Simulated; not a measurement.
# Optical spectrum of Bi2Se2S (model structure), level by level

How far do the settings move the optical read-outs of Bi2Se2S (model structure)? The cell was made here by substitution or stacking, whether or not such a phase is known.

Method: DFT, PBE, plane-wave PAW, default files, scalar-relativistic, independent-particle optical response without local fields.

This is a report of a sequence of runs, with most program output left out.

## 1. Starting point

The cell holds 5 atoms: 2 Bi, 2 Se and 1 S. Cell: a = 4.110 Å, b = 4.110 Å, c = 37.740 Å, α = 90.0°, β = 90.0°, γ = 60.0°. All Te replaced by Se in a single layer of Bi2Te2S. Vacuum lies along c. The height across the vacuum is the one that the program set for its solve, not the one typed.

Structure file:

```cif
data_structure
_symmetry_space_group_name_H-M 'P 1'
_symmetry_Int_Tables_number 1
_cell_length_a 4.1102
_cell_length_b 4.1102
_cell_length_c 37.7402
_cell_angle_alpha 90.000
_cell_angle_beta 90.000
_cell_angle_gamma 60.000
_cell_volume 552.16
loop_
_atom_site_label
_atom_site_type_symbol
_atom_site_fract_x
_atom_site_fract_y
_atom_site_fract_z
_atom_site_occupancy
Bi1 Bi 0.66667 0.66667 0.35660 1
Bi2 Bi 0.33333 0.33333 0.24955 1
Se3 Se 0.00000 0.00000 0.30161 1
Se4 Se 0.33333 0.33333 0.40130 1
S5 S 0.66667 0.66667 0.21662 1
```

## 2. Relaxation

The structure was built or cut out here, so it is relaxed before any spectrum is computed.

This step: DFT, PBE, plane-wave PAW, default files, scalar-relativistic, relaxation.

Input file input.yaml:

```yaml
crystal:
  lattice:
    - [4.11021548, 0.0, 0.0]
    - [2.05510774, 3.55955102, 0.0]
    - [0.0, 0.0, 23.32046543]
  atoms:
    - { symbol: Bi, position: [0.66666667, 0.66666667, 0.57708909] }
    - { symbol: Bi, position: [0.33333333, 0.33333333, 0.40385224] }
    - { symbol: Se, position: [0.0, 0.0, 0.48810019] }
    - { symbol: Se, position: [0.33333333, 0.33333333, 0.64944215] }
    - { symbol: S, position: [0.66666667, 0.66666667, 0.35055785] }
  periodic: [true, true, false]
kpoints:
  mp_grid: { grid: [8, 8, 1] }
scf:
  occupations: { method: fermi_dirac, width: 0.05 }
hamiltonian:
  xc: pbe
  pseudopotentials: { kind: paw }
output:
  forces: true
  stress: true
relax:
  f_tol: 0.02
  max_steps: 50
  cell: {}
```

Command:

```
$ dft run input.yaml --threads 4 --pin off --max-ram 8192MiB --backend cpu --events-out ev --progress --plain --runs-dir out
```

The job ended after 28 s (4 threads of Intel Xeon Platinum 8375C at 2.90GHz (Ice Lake), shared host; peak memory 1 GiB).

With the open boundary the program solves in a cell lengthened to 37.7 Å along the normal; volumes below are of that cell.

Step by step:

```csv
step,energy less that of the first step (eV),largest force component (eV/Å),volume (Å³)
1,0.0000,0.9064,552.16
2,0.0520,1.2006,560.94
3,-0.1169,0.0750,559.76
4,-0.1178,0.0140,561.36
5*,-0.1181,0.0140,561.36
```

Relaxation steps marked * repeat the geometry before them on a plane-wave basis chosen anew for their cell, so energy and pressure can jump there. Relaxation step 2 was tried and not accepted.

Forces are held to the 6 operations that the run works with; a distortion that breaks them can't arise in this run.

```csv
cell as run,before,after,change
a (Å),4.110,4.144,+0.8 %
b (Å),4.110,4.144,+0.8 %
```

The atoms that moved most (Å, along periodic axes as changes of fractional coordinates times the final cell, across vacuum about the mean position):

```csv
atom,dx,dy,dz,length
Se4,0.000,0.000,-0.113,0.113
Se3,0.000,0.000,0.094,0.094
Bi2,0.000,0.000,0.083,0.083
S5,0.000,0.000,-0.053,0.053
Bi1,0.000,0.000,-0.011,0.011
```

The relaxed structure:

```xyz
5
Lattice="4.1443 0.0000 0.0000 2.0722 3.5891 0.0000 0.0000 0.0000 37.7402" Properties=species:S:1:pos:R:3
Bi    4.1443    2.3927   13.4471
Bi    2.0722    1.1964    9.5013
Se    0.0000    0.0000   11.4763
Se    2.0722    1.1964   15.0319
S     4.1443    2.3927    8.1227
```

The relaxation ends with a largest force component of 0.014 eV/Å.

## 3. Spectrum

The spectrum is a sum over vertical transitions between filled and empty bands at the fixed density, so many empty bands are needed.

This step: DFT, PBE, plane-wave PAW, default files, scalar-relativistic, independent-particle optical response without local fields.

Input file input.yaml:

```yaml
crystal:
  lattice:
    - [4.1443287752, 0.0, 0.0]
    - [2.0721643876, 3.589094001, 0.0]
    - [0.0, 0.0, 37.7402419714]
  atoms:
    - { symbol: Bi, position: [0.6666666667, 0.6666666667, 0.3563072874] }
    - { symbol: Bi, position: [0.3333333333, 0.3333333333, 0.2517539912] }
    - { symbol: Se, position: [0.0, 0.0, 0.3040853255] }
    - { symbol: Se, position: [0.3333333333, 0.3333333333, 0.3982990085] }
    - { symbol: S, position: [0.6666666667, 0.6666666667, 0.2152255121] }
  periodic: [true, true, false]
kpoints:
  mp_grid: { grid: [8, 8, 1] }
scf:
  occupations: { method: fixed }
hamiltonian:
  xc: pbe
  pseudopotentials: { kind: paw }
output:
  optics:
    e_range: [0, 20]
    de: 0.05
    sigma: 0.1
    nscf_kmesh: { grid: [12, 12, 1] }
    bands: { spectra_wanted_up_to: 20 }
```

Elapsed: 2.9 min, on 4 threads; peak memory 2.9 GiB.

Numbers from this step:

| Quantity | Value |
| --- | --- |
| static polarisability along x | 13.10 Å |
| onset (0.5 % absorbance, or the direct gap if higher) | 1.431 eV |
| strongest absorbance peak | 2.496 eV |
| peak absorbance | 37.09 % |
| least direct gap on the mesh | 1.412 eV |
| bands summed | 192 |
| spectra valid up to | 29.32 eV |
| program's estimate of the k-sum error in Im epsilon | 0.04 % |
| electrons in the f-sum | 44.82 |

The absorbance of the free sheet, E ∥ x or y has structure finer than the step of the table below, so its rows give means over 1 eV, whole bins alone (the curve runs from 0 to 20 eV). Peaks (eV: height): 2.5: 37.1, 7.6: 18.1.

Table of absorbance of the free sheet, E ∥ x or y by photon energy; means over each step:

```csv
photon energy (eV),"absorbance of the free sheet, E ∥ x or y (%)"
1,0.0907
2,16.2
3,28.1
4,17.1
5,6.77
6,9.24
7,9.80
8,14.4
9,10.6
10,8.34
11,8.16
12,7.52
13,5.51
14,4.80
15,4.40
16,4.25
17,3.17
18,2.44
19,1.98
```

## 4. Biaxial strain, x -4.0 %, y -4.0 %

Deforming the cell changes overlaps and with them gaps and oscillator strengths.

Edit input.yaml of step 3 so:

```diff
@@ -2,4 +2,4 @@
   lattice:
-    - [4.1443287752, 0.0, 0.0]
-    - [2.0721643876, 3.589094001, 0.0]
+    - [3.9785556242, 0.0, 0.0]
+    - [1.9892778121, 3.4455302409, 0.0]
     - [0.0, 0.0, 37.7402419714]
```

The job ended after 2.5 min (4 threads; peak memory 2.7 GiB).

Numbers from this step:

```
static polarisability along x                         : 12.94 Å
onset (0.5 % absorbance, or the direct gap if higher) : 1.553 eV
strongest absorbance peak                             : 2.605 eV
peak absorbance                                       : 38.70 %
least direct gap on the mesh                          : 1.553 eV
bands summed                                          : 184
spectra valid up to                                   : 29.33 eV
program's estimate of the k-sum error in Im epsilon   : 0.05 %
electrons in the f-sum                                : 44.98
```

The atoms keep their fractional positions in the strained cell; they aren't relaxed.

The absorbance of the free sheet has structure finer than the step of the table below, so its rows give means over 0.5 eV, whole bins alone (the curve runs from 0 to 20 eV). Peaks (eV: height): base run 2.50: 37.1, 7.60: 18.1; biaxial strain, x -4.0 %, y -4.0 % 2.60: 38.7, 4.30: 22.7, 7.60: 17.8.

The runs together. Absorbance of the free sheet against photon energy; means over each step:

```csv
photon energy (eV),base run (%),"biaxial strain, x -4.0 %, y -4.0 % (%)"
1.0,6.5e-5,0
1.5,2.51,0.947
2.0,14.2,10.9
2.5,32.8,31.5
3.0,28.3,31.3
3.5,21.0,20.6
4.0,18.7,19.1
4.5,9.58,16.8
5.0,6.43,8.80
5.5,6.67,9.01
6.0,10.0,13.2
6.5,9.00,12.1
7.0,9.38,12.5
7.5,14.6,14.9
8.0,14.1,15.1
8.5,11.7,11.9
9.0,10.5,11.6
9.5,9.21,9.87
10.0,8.25,8.44
10.5,8.14,8.71
11.0,8.08,8.25
11.5,8.70,8.13
12.0,7.32,8.17
12.5,6.63,7.20
13.0,5.35,5.78
13.5,4.54,4.88
14.0,4.87,4.30
14.5,5.10,4.65
15.0,4.34,4.69
15.5,3.71,3.96
16.0,4.34,3.45
16.5,4.32,3.80
17.0,3.08,3.67
17.5,2.50,3.35
18.0,2.42,2.28
18.5,2.41,2.09
19.0,1.94,2.06
19.5,1.72,2.21
```

The static polarisability goes from 13.1 to 12.9 Å, the least direct gap goes from 1.41 to 1.55 eV, the onset goes from 1.43 to 1.55 eV and the strongest peak goes from 2.50 to 2.60 eV, at about the same cost.

## 5. Spin-orbit coupling

Spin-orbit coupling splits p, d and f bands, most on heavy atoms, and doubles the states to solve for.

This step: DFT, PBE, plane-wave PAW, default files, with spin-orbit coupling, independent-particle optical response without local fields.

Edit input.yaml of step 4 so:

```diff
@@ -2,4 +2,4 @@
   lattice:
-    - [3.9785556242, 0.0, 0.0]
-    - [1.9892778121, 3.4455302409, 0.0]
+    - [4.1443287752, 0.0, 0.0]
+    - [2.0721643876, 3.589094001, 0.0]
     - [0.0, 0.0, 37.7402419714]
@@ -18,3 +18,6 @@
   xc: pbe
-  pseudopotentials: { kind: paw }
+  pseudopotentials: { kind: paw_fr }
+magnetization:
+  noncollinear: true
+  spin_orbit: true
 output:
```

It took 25 min on 4 threads; peak memory 7.4 GiB; 83 min of CPU time.

This step gave:

```
static polarisability along x                         : 17.06 Å
onset (0.5 % absorbance, or the direct gap if higher) : 0.8440 eV
strongest absorbance peak                             : 2.127 eV
peak absorbance                                       : 25.01 %
least direct gap on the mesh                          : 0.8440 eV
bands summed                                          : 384
spectra valid up to                                   : 29.26 eV
program's estimate of the k-sum error in Im epsilon   : 0.12 %
electrons in the f-sum                                : 44.48
```

The absorbance of the free sheet has structure finer than the step of the table below, so its rows give means over 1 eV, whole bins alone (the curve runs from 0 to 20 eV). Peaks (eV: height): base run 2.5: 37.1, 7.6: 18.1; spin-orbit coupling 2.1: 24.9, 2.6: 23.0, 7.9: 15.1.

The runs together. Absorbance of the free sheet against photon energy; means over each step:

```csv
photon energy (eV),base run (%),spin-orbit coupling (%)
1,0.0907,4.98
2,16.2,20.5
3,28.1,20.8
4,17.1,17.9
5,6.77,8.72
6,9.24,8.55
7,9.80,11.3
8,14.4,13.3
9,10.6,10.8
10,8.34,8.85
11,8.16,8.33
12,7.52,7.66
13,5.51,5.78
14,4.80,5.45
15,4.40,4.38
16,4.25,3.88
17,3.17,3.50
18,2.44,2.58
19,1.98,2.10
```

The static polarisability goes from 13.1 to 17.1 Å, the least direct gap goes from 1.41 to 0.844 eV, the onset goes from 1.43 to 0.844 eV and the strongest peak goes from 2.50 to 2.13 eV, at 8.5 times the base run's time.

## 6. One more variant

In this try the input is made faulty on purpose, to show what that does.

This step: DFT, PBE, plane-wave PAW, default files, scalar-relativistic, independent-particle optical response without local fields.

Edit input.yaml of step 5 so:

```diff
@@ -16,8 +16,6 @@
   occupations: { method: fixed }
+  max_iter: 60
 hamiltonian:
   xc: pbe
-  pseudopotentials: { kind: paw_fr }
-magnetization:
-  noncollinear: true
-  spin_orbit: true
+  pseudopotentials: { kind: paw }
 output:
@@ -29 +27,2 @@
     bands: { spectra_wanted_up_to: 20 }
+    scheme: voigt
```

The job ended after 0.02 s (4 threads; peak memory 0.028 GiB).

The run ended with an error.

The program's message: “Error: YAML parse error: error: line 28 column 5: unknown variant `voigt`, expected one of fermi_dirac, gaussian, methfessel_paxton”

The change that led to it: output.optics.scheme = "voigt".

The cure is to go back to the base run's input.

## 7. Scissors of 1 eV

A scissors shift moves all empty bands up rigidly, as a cheap stand-in for the quasiparticle correction.

Edit input.yaml of step 6 so:

```diff
@@ -16,3 +16,2 @@
   occupations: { method: fixed }
-  max_iter: 60
 hamiltonian:
@@ -25,4 +24,4 @@
     sigma: 0.1
+    scissors: 1.0
     nscf_kmesh: { grid: [12, 12, 1] }
     bands: { spectra_wanted_up_to: 20 }
-    scheme: voigt
```

Run time: 2.3 min. Hardware: 4 threads; peak memory 2.7 GiB; 8.8 min of CPU time.

This step gave:

```
static polarisability along x                         : 9.735 Å
onset (0.5 % absorbance, or the direct gap if higher) : 2.412 eV
strongest absorbance peak                             : 3.498 eV
peak absorbance                                       : 42.96 %
least direct gap on the mesh                          : 2.412 eV
bands summed                                          : 179
spectra valid up to                                   : 28.82 eV
program's estimate of the k-sum error in Im epsilon   : 0.04 %
electrons in the f-sum                                : 43.35
```

The absorbance of the free sheet has structure finer than the step of the table below, so its rows give means over 1 eV, whole bins alone (the curve runs from 0 to 20 eV). Peaks (eV: height): base run 2.5: 37.1, 7.6: 18.1; scissors of 1 eV 3.5: 43.0, 8.6: 19.9.

The runs together. Absorbance of the free sheet against photon energy; means over each step:

```csv
photon energy (eV),base run (%),scissors of 1 eV (%)
1,0.0907,0
2,16.2,0.149
3,28.1,20.7
4,17.1,33.3
5,6.77,20.3
6,9.24,7.99
7,9.80,10.6
8,14.4,11.0
9,10.6,15.9
10,8.34,11.6
11,8.16,9.09
12,7.52,8.82
13,5.51,8.08
14,4.80,5.90
15,4.40,5.12
16,4.25,4.67
17,3.17,4.50
18,2.44,3.34
19,1.98,2.57
```

The static polarisability goes from 13.1 to 9.73 Å, the least direct gap goes from 1.41 to 2.41 eV, the onset goes from 1.43 to 2.41 eV and the strongest peak goes from 2.50 to 3.50 eV, in 80 % of the base run's time.

## 8. Settings drawn wide

A setting or two is moved away from the usual value to see whether the spectrum cares.

Edit input.yaml of step 7 so:

```diff
@@ -13,5 +13,6 @@
 kpoints:
-  mp_grid: { grid: [8, 8, 1] }
+  mp_grid: { grid: [4, 4, 1] }
 scf:
   occupations: { method: fixed }
+  mixing: { algorithm: broyden, beta: 0.5 }
 hamiltonian:
@@ -24,3 +25,2 @@
     sigma: 0.1
-    scissors: 1.0
     nscf_kmesh: { grid: [12, 12, 1] }
```

Elapsed: 2.6 min, on 4 threads; peak memory 2.9 GiB; 10 min of CPU time.

The run finished with changed settings (kpoints.mp_grid.grid = [4, 4, 1], scf.mixing.algorithm = "broyden" and scf.mixing.beta = 0.5); it serves as a test.

The static polarisability stays at 13.1 Å, the least direct gap goes from 1.41 to 1.42 eV, the onset stays at 1.43 eV and the strongest peak hardly moves (2.496 to 2.492 eV), at about the same cost.

The runs together. Table of absorbance of the free sheet by photon energy; read off at these points:

```csv
photon energy (eV),sound run (%),this run (%)
1.00,0,0
1.50,1.76,1.78
2.00,13.9,13.9
2.50,37.1,37.0
3.00,27.9,27.8
3.50,21.8,21.8
4.00,21.3,21.3
4.50,9.26,9.26
5.00,6.44,6.47
5.50,6.24,6.25
6.00,10.2,10.2
6.10,11.1,11.1
6.50,9.23,9.26
7.00,9.81,9.86
7.50,16.4,16.2
7.60,18.1,18.0
8.00,13.3,13.3
8.50,11.2,11.2
9.00,10.2,10.2
9.50,9.08,9.10
10.00,7.85,7.86
10.50,8.08,8.09
11.00,8.36,8.37
11.50,8.76,8.81
12.00,7.07,7.06
12.50,6.79,6.80
13.00,5.40,5.40
13.50,4.38,4.37
14.00,4.95,4.96
14.50,5.30,5.30
15.00,4.43,4.43
15.50,3.56,3.58
16.00,4.25,4.26
16.50,4.65,4.67
17.00,2.86,2.86
17.50,2.51,2.51
18.00,2.40,2.40
18.50,2.45,2.45
19.00,1.91,1.91
19.50,1.67,1.68
20.00,1.58,1.58
```

## 9. The ladder

Missteps, static runs and runs along another axis are left out of this table.

Times are for 4 threads of Intel Xeon Platinum 8375C at 2.90GHz (Ice Lake), shared host. Results by setting:

```csv
no.,run,static polarisability along x (Å),least direct gap on the mesh (eV),"onset (0.5 % absorbance, or the direct gap if higher) (eV)",strongest absorbance peak (eV),time,memory (GiB)
1,spectrum,13.10,1.412,1.431,2.496,2.9 min,2.9
2,"biaxial strain, x -4.0 %, y -4.0 %",12.94,1.553,1.553,2.605,2.5 min,2.7
3,spin-orbit coupling,17.06,0.8440,0.8440,2.127,25 min,7.4
4,scissors of 1 eV,9.735,2.412,2.412,3.498,2.3 min,2.7
```

## 10. Summary of results

```json
{"static polarisability along x": "13.1 Å", "onset (0.5 % absorbance, or the direct gap if higher)": "1.43 eV", "strongest absorbance peak": "2.50 eV", "peak absorbance": "37.1 %"}
```

**Reading.** The static polarisability, missteps apart, moves most in “spin-orbit coupling” (+30 %), “scissors of 1 eV” (-26 %) and “biaxial strain, x -4.0 %, y -4.0 %” (-1 %). In the base run the highest peak of the absorbance is 37.1 % of normally incident light, at 2.50 eV (E ∥ x, up to 20 eV). Across the runs of step 9 the static polarisability along x runs from 9.73 Å (scissors of 1 eV) to 17.1 Å (spin-orbit coupling), while the wall time spans a factor of 11. Excitons and phonon-assisted transitions are missing, and so are local fields; PBE gaps are as a rule too small, which pulls the onset down and the polarisability up, while the missing spin-orbit coupling works the other way with such heavy atoms. In the base run ε includes the program's bounded estimate of what the bands above those summed add. Spin-orbit coupling is left out of the base run although heavy atoms are present. In the base run the cell is 37.7 Å high, and the in-plane polarisability is (ε − 1) times that height over 4π; a run in another cell uses its own height.

[Logs are printed without paths, hosts, clocks, repeated set-up lines and the standing remarks that a program may print on its own settings, such as how far it seeks lower states.]

[Hosts, paths, dates, database ids (printed as entryN), source tags and the programs' standing remarks are cut or masked in the printed files.]
